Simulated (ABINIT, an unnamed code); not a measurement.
# ZrSe2 (P-3m1): changed settings of a GW run in ABINIT

A base run on ZrSe2 (P-3m1), then changed inputs.

Calculated with ABINIT 10.8.3; PBE and many-body steps on it, plane waves.

**1. Set-up**

The structure is trigonal, space group P-3m1 (No. 164). The conventional cell has a = 3.766 Å, b = 3.766 Å, c = 6.150 Å, α = 90.00°, β = 90.00°, γ = 120.00°. Zr has 6 Se at 2.69 Å nearest. Nearest to Se lie 3 Zr at 2.69 Å. Farther neighbours and most contacts between anions are not listed.

 The runs that relaxed it are not among those shown.

**2. Screening, 3×3×2 mesh, 219 bands, screening to 176.9 eV**

This step: ABINIT 10.8.3; RPA screening on PBE, plane waves, norm-conserving pseudopotentials.

The RPA dielectric matrix is built and inverted for each q.

run.abi

```
acell 3*1.0 Angstrom
rprim 
  3.765999999623 0.000000000087 0.000000000000
  -1.882999999887 3.261451670282 0.000000000000
  0.000000000000 0.000000000000 6.150000000000
ntypat 2
znucl 40 34
natom 3
typat 1 2 2
xred 
  -0.000000000000 -0.000000000000 0.000000000000
  0.666666666667 0.333333333333 0.741954167904
  0.333333333333 0.666666666667 0.258045832096
pp_dirpath "pseudos"
pseudos "Zr.upf, Se.upf"
ecut 39
ngkpt 3 3 2
nshiftk 1
shiftk 0 0 0
kptopt 1
chksymbreak 0
istwfk *1
occopt 1
irdwfk 1
optdriver 3
nband 219
ecuteps 6.5
inclvkb 2
awtr 1
symchi 1
indata_prefix "in"
outdata_prefix "out"
tmpdata_prefix "tmp"
```

Launch:

```
> OMP_NUM_THREADS=1 mpirun -n 8 abinit run.abi > log
```

What it wrote:

```text
.Version 10.8.3 of ABINIT. v10.8.2 released Aug 2026.

 Symmetries : space group P-3 m 1 (#164); Bravais hP (primitive hexag.)
[... echo of the input left out ...]
== DATASET  1 ==================================================================
-   mpi_nproc: 8, omp_nthreads: 1 (-1 if OMP is not activated)

--- !DatasetInfo
iteration_state: {dtset: 1, }
dimensions: {natom: 3, nkpt: 6, mband: 219, nsppol: 1, nspinor: 1, nspden: 1, mpw: 5958, }
cutoff_energies: {ecut:  39.0, pawecutdg:  -1.0, }
electrons: {nelect:   4.40000000E+01, charge:   0.00000000E+00, occopt:   1.00000000E+00, tsmear:   1.00000000E-02, }

 SCREENING: Calculation of the susceptibility and dielectric matrices

 Based on a program developped by R.W. Godby, V. Olevano, G. Onida, and L. Reining.
 Incorporated in ABINIT by V. Olevano, G.-M. Rignanese, and M. Torrent.
.Using double precision arithmetic ; gwpc =  8

[... cell and pseudopotentials left out ...]
--------------------------------------------------------------------------------

 ==== K-mesh for the wavefunctions ====
 Number of points in the irreducible wedge :     6
[... list of points left out ...]
 Together with 12 symmetry operations and time-reversal symmetry
 yields    18 points in the full Brillouin Zone.

 ==== Q-mesh for the screening function ====
 Number of points in the irreducible wedge :     6
[... list of points left out ...]
 Together with 12 symmetry operations and time-reversal symmetry
 yields    18 points in the full Brillouin Zone.

 setmesh: FFT mesh size selected  =    25x   25x   45
          total number of points  =        28125

 vcoul_init : cutoff-mode = AUXILIARY_FUNCTION
 q-points for optical limit:   1
     1)      0.000010    0.000020    0.000030

- screening: taking advantage of time-reversal symmetry
- Maximum band index for partially occupied states nbvw = 22
- Remaining bands to be divided among processors   nbcw = 197
- Number of bands treated by each node ~24

 Number of electrons calculated from density =   44.0000; Expected =   44.0000
 average of density, n =  0.086316
 r_s =    1.4037
 omega_plasma =   28.3400 [eV]

 calculating chi0 at frequencies [eV] :
  1    0.000000E+00    0.000000E+00
  2    0.000000E+00    2.834004E+01

--------------------------------------------------------------------------------
  q-point number  1        q = ( 0.000000, 0.000000, 0.000000) [r.l.u.]
--------------------------------------------------------------------------------
[... chi0 elements left out ...]
 For q-point:  0.000010 0.000020 0.000030
  dielectric constant =  33.1680
  dielectric constant without local fields =  38.2726

  Average fulfillment of the sum rule on Im[epsilon] for q-point    1 :     75.44  [%]
[... wings left out ...]
  q-point number  2        q = ( 0.333333, 0.000000, 0.000000) [r.l.u.]
--------------------------------------------------------------------------------
[... chi0 elements left out ...]
  Average fulfillment of the sum rule on Im[epsilon] for q-point    2 :     79.48  [%]

 [... 4 further q-points ...]
```

Elapsed: 30 s, on 8 MPI ranks of Arm Neoverse V2, shared host; peak memory 1.9 GiB.

This step gave:

| Quantity | Value |
| --- | --- |
| ε∞ with local fields, on this mesh, along the program's q direction | 33.17 |
| the same without local fields | 38.27 |
| plasma frequency | 28.34 eV |
| plane waves in the screening matrix | 391 |

Local fields lower ε∞ by 13 %. On a Γ-centred mesh this coarse the value itself is usually too large, while a short band sum pulls it down.

**3. Base**

The self-energy is evaluated for the states that the input lists, and the levels follow from it, in one-shot runs by the linearised quasiparticle equation.

This step: G0W0 on PBE, plane waves, norm-conserving pseudopotentials.

Edit run.abi of step 2 so:

```diff
@@ -24,8 +24,17 @@
 irdwfk 1
-optdriver 3
+optdriver 4
 nband 219
+gwcalctyp 0
+ecutsigx 39
+symsigma 1
+nkptgw 2
+kptgw 
+  0.0000000000 0.0000000000 0.0000000000
+  0.3333333333 0.0000000000 0.5000000000
+bdgw 
+  20 24
+  21 24
 ecuteps 6.5
-inclvkb 2
-awtr 1
-symchi 1
+irdscr 1
+ppmodel 1
 indata_prefix "in"
```

What it wrote:

```text
.Version 10.8.3 of ABINIT. v10.8.2 released Aug 2026.

 Symmetries : space group P-3 m 1 (#164); Bravais hP (primitive hexag.)
[... echo of the input left out ...]
== DATASET  1 ==================================================================
-   mpi_nproc: 8, omp_nthreads: 1 (-1 if OMP is not activated)

--- !DatasetInfo
iteration_state: {dtset: 1, }
dimensions: {natom: 3, nkpt: 6, mband: 219, nsppol: 1, nspinor: 1, nspden: 1, mpw: 5958, }
cutoff_energies: {ecut:  39.0, pawecutdg:  -1.0, }
electrons: {nelect:   4.40000000E+01, charge:   0.00000000E+00, occopt:   1.00000000E+00, tsmear:   1.00000000E-02, }

 SIGMA: Calculation of the GW corrections

 Based on a program developped by R.W. Godby, V. Olevano, G. Onida, and L. Reining.
 Incorporated in ABINIT by V. Olevano, G.-M. Rignanese, and M. Torrent.
.Using double precision arithmetic ; gwpc =  8

[... cell and pseudopotentials left out ...]
--------------------------------------------------------------------------------

 ==== K-mesh for the wavefunctions ====
 Number of points in the irreducible wedge :     6
[... list of points left out ...]
 Together with 12 symmetry operations and time-reversal symmetry
 yields    18 points in the full Brillouin Zone.

 ==== Q-mesh for screening function ====
 Number of points in the irreducible wedge :     6
[... list of points left out ...]
 Together with 12 symmetry operations and time-reversal symmetry
 yields    18 points in the full Brillouin Zone.

 vcoul_init : cutoff-mode = AUXILIARY_FUNCTION
 q-points for optical limit:   1
     1)      0.000010    0.000020    0.000030
 setmesh: FFT mesh size selected  =    36x   36x   72
          total number of points  =        93312

 Number of electrons calculated from density =   44.0000; Expected =   44.0000
 average of density, n =  0.086316
 r_s =    1.4037
 omega_plasma =   28.3400 [eV]

 === KS Band Gaps ===
  >>>> For spin  1
   Minimum direct gap =   1.0175 [eV], located at k-point      :   0.0000  0.0000  0.0000
   Fundamental gap    =   0.4718 [eV], Top of valence bands at :   0.0000  0.0000  0.0000
                                       Bottom of conduction at :   0.3333  0.0000  0.5000
 SIGMA fundamental parameters:
 PLASMON POLE MODEL  1
 number of plane-waves for SigmaX                 5907
 number of plane-waves for SigmaC and W            391
 number of plane-waves for wavefunctions          5907
 number of bands                                   219
 number of independent spin polarizations            1
 number of spinorial components                      1
 number of k-points in IBZ                           6
 number of q-points in IBZ                           6
 number of symmetry operations                      12
 number of k-points in BZ                           18
 number of q-points in BZ                           18
 number of frequencies for dSigma/dE                 9
 frequency step for dSigma/dE [eV]                0.25
 number of omega for Sigma on real axis              0
 max omega for Sigma on real axis  [eV]           0.00
 zcut for avoiding poles [eV]                     0.10

 EPSILON^-1 parameters (SCR file):
 dimension of the eps^-1 matrix on file            391
 dimension of the eps^-1 matrix used               391
 number of plane-waves for wavefunctions          5907
 number of bands                                   219
 number of q-points in IBZ                           6
 number of frequencies                               2
 number of real frequencies                          1
 number of imag frequencies                          1

 matrix elements of self-energy operator (all in [eV])

 Perturbative Calculation

--- !SelfEnergy_ee
iteration_state: {dtset: 1, }
kpoint     : [   0.000,    0.000,    0.000, ]
spin       : 1
KS_gap     :    1.017
QP_gap     :    2.527
Delta_QP_KS:    1.509
data: !SigmaeeData |
     Band     E0 <VxcDFT>   SigX SigC(E0)      Z dSigC/dE  Sig(E)    E-E0       E
       20   5.323 -14.283 -17.553   1.896   0.788  -0.269 -15.365  -1.083   4.240
       21   5.323 -14.283 -17.553   1.896   0.788  -0.269 -15.365  -1.083   4.240
       22   5.361 -14.154 -17.165   1.712   0.787  -0.270 -15.177  -1.023   4.339
       23   6.379 -13.953  -8.204  -5.127   0.781  -0.280 -13.467   0.486   6.865
       24   6.379 -13.953  -8.204  -5.127   0.781  -0.280 -13.467   0.486   6.865

--- !SelfEnergy_ee
iteration_state: {dtset: 1, }
kpoint     : [   0.333,    0.000,    0.500, ]
spin       : 1
KS_gap     :    1.575
QP_gap     :    2.760
Delta_QP_KS:    1.185
data: !SigmaeeData |
     Band     E0 <VxcDFT>   SigX SigC(E0)      Z dSigC/dE  Sig(E)    E-E0       E
       21   4.146 -13.339 -16.552   1.981   0.784  -0.276 -14.304  -0.965   3.180
       22   4.258 -13.675 -16.777   1.894   0.785  -0.275 -14.622  -0.948   3.310
       23   5.833 -13.008  -8.243  -4.464   0.788  -0.269 -12.771   0.237   6.070
       24   7.752 -14.875  -8.837  -5.476   0.769  -0.301 -14.443   0.432   8.184

== END DATASET(S) ==============================================================
================================================================================

 -outvars: echo values of variables after computation  --------
           etotal      0.0000000000E+00
            nband         219
             nkpt           6
          spgroup         164
 [... the other variables as echoed above ...]

 Calculation completed.
```

The job ended after 16 s (8 MPI ranks; peak memory 1.8 GiB; 2.1 min of CPU time).

This step gave:

* G0W0 gap on the points computed: 1.731 eV
* starting gap on the mesh: 0.4718 eV
* k of the valence top: 0, 0, 0
* k of the conduction bottom: 0.3333, 0, 0.5
* Z at the valence top: 0.787
* Z at the conduction bottom: 0.788
* least direct G0W0 gap on the computed points: 2.526 eV

The gap on the mesh goes from 0.47 eV to 1.73 eV, a correction of +1.26 eV.

**4. Broadening of the poles**

Edit run.abi of step 3 so:

```diff
@@ -39,2 +39,3 @@
 ppmodel 1
+zcut 0.5 eV
 indata_prefix "in"
```

What it wrote:

```text
.Version 10.8.3 of ABINIT. v10.8.2 released Aug 2026.

 Symmetries : space group P-3 m 1 (#164); Bravais hP (primitive hexag.)
[... echo of the input left out ...]
== DATASET  1 ==================================================================
-   mpi_nproc: 8, omp_nthreads: 1 (-1 if OMP is not activated)

--- !DatasetInfo
iteration_state: {dtset: 1, }
dimensions: {natom: 3, nkpt: 6, mband: 219, nsppol: 1, nspinor: 1, nspden: 1, mpw: 5958, }
cutoff_energies: {ecut:  39.0, pawecutdg:  -1.0, }
electrons: {nelect:   4.40000000E+01, charge:   0.00000000E+00, occopt:   1.00000000E+00, tsmear:   1.00000000E-02, }

 SIGMA: Calculation of the GW corrections

 Based on a program developped by R.W. Godby, V. Olevano, G. Onida, and L. Reining.
 Incorporated in ABINIT by V. Olevano, G.-M. Rignanese, and M. Torrent.
.Using double precision arithmetic ; gwpc =  8

[... cell and pseudopotentials left out ...]
--------------------------------------------------------------------------------

 ==== K-mesh for the wavefunctions ====
 Number of points in the irreducible wedge :     6
[... list of points left out ...]
 Together with 12 symmetry operations and time-reversal symmetry
 yields    18 points in the full Brillouin Zone.

 ==== Q-mesh for screening function ====
 Number of points in the irreducible wedge :     6
[... list of points left out ...]
 Together with 12 symmetry operations and time-reversal symmetry
 yields    18 points in the full Brillouin Zone.

 vcoul_init : cutoff-mode = AUXILIARY_FUNCTION
 q-points for optical limit:   1
     1)      0.000010    0.000020    0.000030
 setmesh: FFT mesh size selected  =    36x   36x   72
          total number of points  =        93312

 Number of electrons calculated from density =   44.0000; Expected =   44.0000
[...]
number of omega for Sigma on real axis              0
 max omega for Sigma on real axis  [eV]           0.00
 zcut for avoiding poles [eV]                     0.50

 EPSILON^-1 parameters (SCR file):
 dimension of the eps^-1 matrix on file            391
 dimension of the eps^-1 matrix used               391
 number of plane-waves for wavefunctions          5907
 number of bands                                   219
 number of q-points in IBZ                           6
 number of frequencies                               2
 number of real frequencies                          1
 number of imag frequencies                          1

 matrix elements of self-energy operator (all in [eV])

 Perturbative Calculation

--- !SelfEnergy_ee
iteration_state: {dtset: 1, }
kpoint     : [   0.000,    0.000,    0.000, ]
spin       : 1
KS_gap     :    1.017
QP_gap     :    2.527
Delta_QP_KS:    1.509
data: !SigmaeeData |
     Band     E0 <VxcDFT>   SigX SigC(E0)      Z dSigC/dE  Sig(E)    E-E0       E
       20   5.323 -14.283 -17.553   1.896   0.788  -0.269 -15.365  -1.083   4.240
       21   5.323 -14.283 -17.553   1.896   0.788  -0.269 -15.365  -1.083   4.240
       22   5.361 -14.154 -17.165   1.712   0.787  -0.270 -15.177  -1.023   4.339
[...]
--- !SelfEnergy_ee
iteration_state: {dtset: 1, }
kpoint     : [   0.333,    0.000,    0.500, ]
spin       : 1
KS_gap     :    1.575
QP_gap     :    2.760
Delta_QP_KS:    1.185
data: !SigmaeeData |
     Band     E0 <VxcDFT>   SigX SigC(E0)      Z dSigC/dE  Sig(E)    E-E0       E
[...]
23   5.833 -13.008  -8.243  -4.464   0.788  -0.269 -12.771   0.237   6.070
       24   7.752 -14.875  -8.837  -5.476   0.770  -0.298 -14.442   0.433   8.185

== END DATASET(S) ==============================================================
================================================================================

 -outvars: echo values of variables after computation  --------
           etotal      0.0000000000E+00
            nband         219
             nkpt           6
          spgroup         164
 [... the other variables as echoed above ...]

 Calculation completed.
```

Elapsed: 16 s, on 8 MPI ranks; peak memory 1.8 GiB.

Numbers from this step:

```yaml
g0w0_gap_on_the_points_computed: 1.731 eV
starting_gap_on_the_mesh: 0.4718 eV
k_of_the_valence_top: 0, 0, 0
k_of_the_conduction_bottom: 0.3333, 0, 0.5
z_at_the_valence_top: 0.787
z_at_the_conduction_bottom: 0.788
least_direct_g0w0_gap_on_the_computed_points: 2.526 eV
```

Against G0W0 in ABINIT (3×3×2 mesh, 219 bands, screening to 176.9 eV, Godby-Needs plasmon pole), the gap moves by +0.000 eV.

(Continued in part 2 of 2.)

[Paths, hosts, dates, memory and timing lines, banners, echoed tables and standing remarks are left out of the program output.]

[Logs are printed without paths, hosts, clocks, repeated set-up lines and the standing remarks that a program may print on its own settings, such as how far it seeks lower states.]

[Runs of the session that timed out or met a known fault of the program may be left out.]

[Hosts, paths, dates, database ids (printed as entryN), source tags and the programs' standing remarks are cut or masked in the printed files.]

[G0W0 gaps are taken among the corrected bands and points alone; a level outside them can change the order at an edge.]

[Where the unnamed code stands beside ABINIT at settings called matched, ABINIT's density can come from a denser mesh and the files from another edition; pairs whose starting gaps differed by over 0.03 eV were left out, so agreement reads better than it is.]
